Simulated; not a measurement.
# SrO (Fm-3m): V_Sr, q = 0, part 2 of 2

Wanted: the geometry of V_Sr at charge 0 in SrO (Fm-3m), and the states that it brings. We take a cell of 54 host atoms with 1 Sr taken out.

Plane-wave PAW DFT, r2SCAN; relaxation and single points of a defect supercell.

So far: The starting structure; Geometry, r2SCAN.

## Step 3: Levels and charges at this geometry

Level of this step: plane-wave PAW DFT, r2SCAN; single point of a neutral defect supercell on the structure relaxed with r2SCAN; PAW set soft_1.

The relaxed structure is kept and the sampling changed to a 2×2×2 shifted mesh. This run also reports how far each state near the gap is spread, and the spin density at the nuclei.

The sampling is now a 2×2×2 shifted mesh.

q0_M2.point/input.yaml reads:

```yaml
crystal:
  checkpoint: "../q0_M2.relax.run"
  host: checkpoint
basis:
  ecutwfc: 500
  xc_grid: 2
hamiltonian:
  xc: r2scan
  pseudopotentials: { kind: paw, paw: { folder: soft_1 } }
kpoints:
  mp_grid: { grid: [2, 2, 2], shift: [0.5, 0.5, 0.5] }
magnetization:
  spin_polarized: true
  initial_magnetization: 2
  spin_locking: { lock_magnetization: hard }
scf:
  occupations: { method: fermi_dirac, width: 0.01 }
  max_iter: 60
output:
  forces: true
  eigenvalues: true
  charged_corrections:
    epsilon: 3.86
    static_epsilon: 21.43
    defect_position: [0.5, 0.5, 0.5]
  eigenstates: { localisation: true }
  populations: true
  efg: {}
  band_densities: [{ bands: [v1, v1] }, { bands: [c1, c1] }]
  write_density: true
  write_potential: true
  volumetric_format: npy
checkpoint:
  read: "../q0_M2.relax.run"
  write: "../q0_M2.point.run"
  compress: false
  write_wavefunctions: false
  write_every: 100000
```

Launch:

```console
$ dft run input.yaml --threads 8 --pin off --max-ram 15073MiB --backend cpu --events-out ev --progress --plain --runs-dir out
```

Numbers of over 12 decimals in the logs are rounded to 6 here.

The program printed:

```text
[...]
crystal.checkpoint: the structure is that of <dir>, a `relax` run, at its step 5: its result, under r2scan at a charge of 0 e; 53 atoms read, 0 with a starting moment; crystal.structure_sha256 for this input is
Sr: output.efg is read without spin–orbit coupling, which moves field gradients at and beside such atoms by some per cent and up to a factor of two; PAW files take it under magnetization.noncollinear and magnetization.spin_orbit
[...]
Crystal: 53 atoms, lattice volume = 886.401 Å³
Basis set: ecut = 500 eV, 22419 PW (Γ), exchange–correlation on 160×160×160 points (8 copies of the dense FFT grid, shifted against one another)
Bands: 265, of which v1, the nominal top of the filled ones, is band 211 counted from 1 (210 counted from 0)
Symmetry: 1 space group operations
[...]
k-points: 4 of 8 (time reversal used)
[...]
Stability of the state it starts from, as read at its close in the collinear treatment: not read, because the mixer in use, unlike msr1, does not test its closes by its own steps (another_mixer); its run was given moments
Starting moments: Σ|m| = 2 μB on 53 of 53 sites; this step starts from the density that it was given
[...]
SCF iter  14: F=-107866.863924 eV  HF=-107866.863924 eV  |F-HF|=9.15e-9  |Δ(HF+E_count)|=   3.22e-8  Δρ=9.14e-7 (↑7.02e-7 ↓9.14e-7)  dr2=1.40e-8  dr2_τ=2.29e-10  dr2_m=5.80e-10  M=2.000 μB ∫|m|=2.374 μB  ethr=1.05e-11  ⟨swp⟩=8.1  Hψ=12578  notcnv=0
SCF 1 converged in 14 iterations: F = -107866.863924 eV  dr2 = 1.40e-8
[...]
this state was not tested for a lower state beside it, because the mixer in use, unlike msr1, does not test its closes by its own steps (another_mixer; see scf.mixing.algorithm and scf.lower_state_search)
SCF converged after 14 iterations
Magnetization: 2.0000 μB (212.0000 up, 210.0000 down)
Absolute magnetization: 2.3706 μB (∫|ρ↑−ρ↓|, with the PAW one-centre terms)
[...]
Per-site moments (μB) at R_I (Å): [(-0.000447933, 1.048631), (0.223893, 1.040968), (-0.000421372, 1.048465), [... 50 left out ...]
Free energy (F): -107866.863924 eV
[...]
Internal energy: -107866.861768 eV  (E = F + TS)
E sigma→0 (E₀):  -107866.862846 eV
Entropy (-TS):   -0.002157 eV (-0.041 meV/atom)
Fermi energy:    7.513752 (↑ 9.626017, ↓ 7.513152) eV
[...]
--- Forces (eV/Å), atoms counted from 1 ---
  atom   1  Sr    -0.00764398    -0.00827378    -0.00641893
  atom   2  O     -0.00348602     0.00012022     0.00820951
  [... 20 atoms left out ...]
  atom  23  Sr     0.00004247     0.02842945    -0.02767998
  [... 4 atoms left out ...]
  atom  28  Sr     0.02591062     0.02703342     0.00249035
  atom  29  O     -0.01500517    -0.01560259     0.03472333
  [... 2 atoms left out ...]
  atom  32  Sr     0.02683058     0.00382430     0.02645702
  atom  33  O     -0.01654850     0.03590277    -0.01800226
  [... 1 atom left out ...]
  atom  35  O     -0.03381205     0.01611784     0.01442858
  [... 8 atoms left out ...]
  atom  44  Sr     0.00270606     0.02913472     0.02618657
  atom  45  O      0.03477163    -0.01592197    -0.01536223
  [... 1 atom left out ...]
  atom  47  O      0.01765078    -0.03570176     0.01914105
  [... 3 atoms left out ...]
  atom  51  O      0.01454393     0.01480774    -0.03557865
  [... 2 atoms left out ...]
  max |Σ_I F_I| component: 1.13e-2 eV/Å
--- PAW observables at the nuclei: V_zz in 10²¹ V/m², potentials from the cell's mean, atoms counted from 1 ---
  [... 44 lines on atoms farther from the defect left out ...]
  atom  23  Sr V_zz =    +1.929355   η = 0.6791   by run symmetry: allowed
            electrostatic potential = -5511.570924 V   contact ρ = 414136.093872 e/Å³   contact ρ_s (e/Å³): all electrons -0.134884, valence -0.128270
  [... 8 lines on atoms farther from the defect left out ...]
  atom  28  Sr V_zz =    +1.913716   η = 0.5915   by run symmetry: allowed
[...]
atom  29  O  V_zz =    +6.197094   η = 0.0005   by run symmetry: allowed
[...]
atom  32  Sr V_zz =    +1.916280   η = 0.5890   by run symmetry: allowed
[...]
atom  33  O  V_zz =    +6.174671   η = 0.0006   by run symmetry: allowed
[...]
atom  35  O  V_zz =    +6.216562   η = 0.0009   by run symmetry: allowed
[...]
atom  44  Sr V_zz =    +1.918650   η = 0.5846   by run symmetry: allowed
[...]
atom  45  O  V_zz =    +6.186539   η = 0.0010   by run symmetry: allowed
[...]
atom  47  O  V_zz =    +6.217771   η = 0.0007   by run symmetry: allowed
[...]
atom  51  O  V_zz =    +6.208251   η = 0.0003   by run symmetry: allowed
[...]
--- Band table (eV; the first three rows and the last of 8) ---
[...]
[... further k-points left out ...]
--- Löwdin populations: 53 sites ---
  site symbol       q [e]    m [muB]
     0     Sr      8.3259    -0.0007
     1      O      7.2752     0.2325
  [... 20 atoms left out ...]
    22     Sr      8.3155    -0.0033
  [... 4 atoms left out ...]
    27     Sr      8.3155    -0.0036
    28      O      7.2496     0.2603
  [... 2 atoms left out ...]
    31     Sr      8.3155    -0.0036
    32      O      7.2502     0.2594
  [... 1 atom left out ...]
    34      O      7.2493     0.2609
  [... 8 atoms left out ...]
    43     Sr      8.3155    -0.0036
    44      O      7.2500     0.2597
  [... 1 atom left out ...]
    46      O      7.2493     0.2609
  [... 3 atoms left out ...]
    50      O      7.2495     0.2605
  [... 2 atoms left out ...]
  spilling = 0.017744 (of n_electrons = 422.000000)
--- Band densities, each state counted as filled ---
  window                                       electrons  max residual (eV)  cut levels
  bands: [v1, v1]                    1.000000 + 1.000000             4.0e-6           2
  bands: [c1, c1]                    1.000000 + 1.000000             4.0e-6           2
```

Elapsed: 2.7 min, on 8 threads of Arm Neoverse V2, shared host; peak memory 9.9 GiB; 19 min of CPU time.

Under r2SCAN at a 2×2×2 shifted mesh the largest force component on this structure is 0.04 eV/Å.

States next to the filling edge at the first k-point, on the run's own zero (eigenstates.tsv). The participation number counts the atoms that a state is spread over, of 53; bands count from 0.

```tsv
spin	band	energy (eV)	occupation	participation	largest share on	share
down	204	7.404	1.00	19.5	O53	0.10
down	205	7.404	1.00	19.5	O53	0.10
down	206	7.420	1.00	25.9	O45	0.06
down	207	7.428	1.00	23.8	O16	0.06
down	208	7.481	0.96	23.3	O27	0.06
down	209	7.481	0.96	23.3	O27	0.06
down	210	7.590	0.00	9.2	O35	0.20
down	211	7.590	0.00	9.2	O47	0.17
down	212	12.002	0.00	46.4	Sr1	0.03
down	213	12.045	0.00	47.0	Sr38	0.03
down	214	12.045	0.00	47.0	Sr42	0.03
up	206	7.370	1.00	20.6	O18	0.07
up	207	7.375	1.00	17.2	O53	0.10
up	208	7.375	1.00	17.3	O53	0.10
up	209	7.378	1.00	17.6	O10	0.08
up	210	7.461	1.00	21.1	O27	0.07
up	211	7.461	1.00	21.1	O27	0.07
up	212	12.002	0.00	46.4	Sr1	0.03
up	213	12.044	0.00	47.0	Sr38	0.03
up	214	12.044	0.00	47.1	Sr42	0.03
up	215	12.560	0.00	44.1	Sr13	0.04
up	216	12.572	0.00	44.8	Sr17	0.04
```

Under r2SCAN at the first k-point of a 2×2×2 shifted mesh, the highest filled state is spin down, spread over 23 of 53 atoms, and the lowest empty one, 0.11 eV above it, is spin down, spread over 9 of 53 atoms.

Valence electrons by atom (Löwdin), nearest atoms first, with the excess over far atoms of the same element, which can also hold differences between inequivalent host sites (the log counts sites from 0):

```tsv
atom	distance from the centre (Å)	electrons	excess
O47	2.73	7.249	-0.109
O35	2.73	7.249	-0.109
O51	2.73	7.250	-0.108
O29	2.73	7.250	-0.108
O45	2.73	7.250	-0.108
O33	2.74	7.250	-0.108
Sr28	3.54	8.316	-0.006
Sr44	3.54	8.316	-0.006
```

The largest moments in the atoms' spheres: O47 0.24, O35 0.24, O51 0.24, O29 0.24, O45 0.24, O33 0.24 μB.

Contact couplings A = (2/3) μ0 ge μB gN μN ρs / (2S h), for each element's most abundant magnetic isotope:

```tsv
atom	isotope	distance from the centre (Å)	contact spin density (e/Å³)	A (MHz)
O47	17O	2.73	0.219	-9.8
O35	17O	2.73	0.219	-9.8
O51	17O	2.73	0.219	-9.8
O29	17O	2.73	0.219	-9.8
O45	17O	2.73	0.218	-9.8
O33	17O	2.74	0.218	-9.8
O2	17O	7.62	0.213	-9.6
Sr28	87Sr	3.54	-0.141	2.0
Sr32	87Sr	3.54	-0.141	2.0
Sr44	87Sr	3.54	-0.141	2.0
```

Spin density in the ac plane at fractional y = 0.500, through the centre, with atoms of Sr within 0.45 Å of it.

Ten even steps from '0' (-1.10 × 1e-3 e/Å³) to '9' (-0.02 × 1e-3 e/Å³), each cell a mean:
```
878899999999876678999999999998
876568999999864468999999999999
985236898889863147999999999999
997477588778867746899999999999
999754367655663457899999899999
999986677555554357999999999999
999887765457642246789999999999
999876554435640024566899999999
999986456533331014546789999999
988888656643222113554688888999
775565643332233211222466655678
663175342000134431000143471356
776337454100113433111135365256
888766777444311233335545777678
999998898645530023235765688889
999999998664430024433565578999
999999999966541025754456678899
999999999998864334665577788999
999999999999864355545676468999
999999899999866557765775476799
999999999999852667887888574479
999999999999974147899899853368
899999999999986557899999987778
889999999999987678999999999888
```
Columns run along a (10.8 Å), rows up along c (10.8 Å). Atoms in or near the plane, at fractional coordinates: Sr at (0.17, 0.17), Sr at (0.17, 0.50), Sr at (0.17, 0.83), Sr at (0.50, 0.17), Sr at (0.50, 0.83), Sr at (0.83, 0.17), Sr at (0.83, 0.50), Sr at (0.83, 0.83).

Electrostatic potential energy in the ac plane at fractional y = 0.500, through the centre, with atoms of Sr within 0.45 Å of it. With pseudopotentials it is smooth inside the atoms' cores, unlike the true potential.

Ten even steps from '0' (-147 eV) to '9' (14 eV), each cell a mean:
```
999999999999999999999999999999
999889999999988999999998899999
998635899999853589999985358999
998500389999840048999984003899
999830168999973016999997301699
999986578999998657999999866799
999999899999999989999999999999
999999999999999999999999999999
999999999999999999999999999999
999888999999999999999988899999
998534799999999999999984358999
998500279999999999999983004899
999840158999999999999997302799
999986678999999999999999866899
999999999999999999999999999999
999999999999999999999999999999
999999999999999999999999999999
999889999999888899999988899999
998535899999852479999984248999
998400389999840037999984003899
999730169999984116999997302799
999986679999998767999999876899
999999999999999999999999999999
999999999999999999999999999999
```
Columns run along a (10.8 Å; values clipped at the 3rd and 97th percentile), rows up along c (10.8 Å). Atoms in or near the plane, at fractional coordinates: Sr at (0.17, 0.17), Sr at (0.17, 0.50), Sr at (0.17, 0.83), Sr at (0.50, 0.17), Sr at (0.50, 0.83), Sr at (0.83, 0.17), Sr at (0.83, 0.50), Sr at (0.83, 0.83).

Valence density in the ac plane at fractional y = 0.500, through the centre, with atoms of Sr within 0.45 Å of it. It is the smooth field of the valence electrons, not physical close to the nuclei.

Ten even steps from '_' (0.0 e/Å³) to '@' (2.6 e/Å³), each cell a mean:
```
____________________________________________________________
____..----..____________..----..____________::----..________
____--##@@##==..______..--##@@##--________..==%%@@##==..____
____::%%@@##@@==..______--%%%%##%%--________--%%%%##@@==____
____..==@@%%@@##::______..++@@%%@@**::______..==@@%%@@**::__
______..--##%%**::________..--##%%++::________..--**##++::__
__________..::::..____________..::::..____________......____
____________________________________________________________
____________________________________________________________
____..----::________________________________::----..________
____--##@@%%==..__________________________..==%%@@##--______
____::%%@@##@@==..__________________________==@@%%##%%--____
______--%%%%@@##::__________________________..++@@%%@@**..__
________::**##++::____________________________..--**##==..__
__________........________________________________......____
____________________________________________________________
____________________________________________________________
____::----..____________::====::____________::====::________
__..==%%@@##==..______..==%%@@%%==..______..==@@@@%%==..____
____--%%%%##%%==________--%%%%##@@==..______--@@%%##%%--____
____..==@@%%@@**::________==%%@@@@##::______..==@@@@@@**..__
______..--**##++::__________::++**==::________..--****==..__
__________......________________....______________......____
____________________________________________________________
```
Columns run along a (10.8 Å), rows up along c (10.8 Å). Atoms in or near the plane, at fractional coordinates: Sr at (0.17, 0.17), Sr at (0.17, 0.50), Sr at (0.17, 0.83), Sr at (0.50, 0.17), Sr at (0.50, 0.83), Sr at (0.83, 0.17), Sr at (0.83, 0.50), Sr at (0.83, 0.83).

From the caveats of place-levels on the r2SCAN run of this state at a 2×2×2 shifted mesh, each cut to its opening words:

- charge 0 (2 μB): its alignment with the host at atomic sites is doubtful: the cell is too small to show whether the defect's potential has decayed: take a larger one
- charge 0 (2 μB): flagged: stability check not made

## Step 4: Summary of results

| Quantity | Value |
| --- | --- |
| charge | 0 |
| total moment | 2.00 μB, locked in the input |
| energy gained in the first finished relaxation of this state as set up | 1.50 eV, from the randomly displaced start |
| largest displacement from the ideal sites | 0.19 Å |
| atoms nearest to the centre | O 2.73, O 2.73, O 2.73, O 2.73, O 2.73, O 2.74 Å |
| highest filled state at the first k-point | spin down, spread over 23 of 53 atoms |
| lowest empty state at the first k-point | 0.11 eV above it, spin down, spread over 9 of 53 atoms |
| largest moment in an atom's sphere | 0.24 μB on O47; 6 others come within a tenth of that |
| largest contact hyperfine coupling | -9.8 MHz (17O, O47) |

**Reading.** At charge 0 the cell relaxes by 1.50 eV from its start (a figure that depends in part on that start) in its first finished relaxation; after the last one (r2SCAN) atoms stand up to 0.19 Å from the ideal sites; at the first k-point the highest filled state is spread over 23 of 53 atoms and the lowest empty one lies 0.11 eV above it. place-levels (r2SCAN) holds charge 0 at 2 μB (lowest) and 0 μB (0.19 eV over the lowest), and puts (+1/0) at -0.12 eV (with band filling) and (0/−1) at 0.13 eV above the valence top, with a gap of 3.78 eV. The energy fell by 1.505 eV from the randomly displaced start; against the sites as typed, O29 ends farthest off, by 0.19 Å, once the mean shift is taken out. Keep in mind: r2SCAN makes the gap too small and tends to spread out bound carriers.

[Logs are printed without paths, hosts, clocks, repeated set-up lines and the standing remarks that a program may print on its own settings, such as how far it seeks lower states.]

[Hosts, paths, dates, database ids (printed as entryN), source tags and the programs' standing remarks are cut or masked in the printed files.]

[A defect's name tells the site on which it was built; relaxed atoms can leave that site.]

[For some hosts the program warned that the k-mesh of the response run may be too coarse for force constants and the static dielectric constant; such warnings are not shown here.]
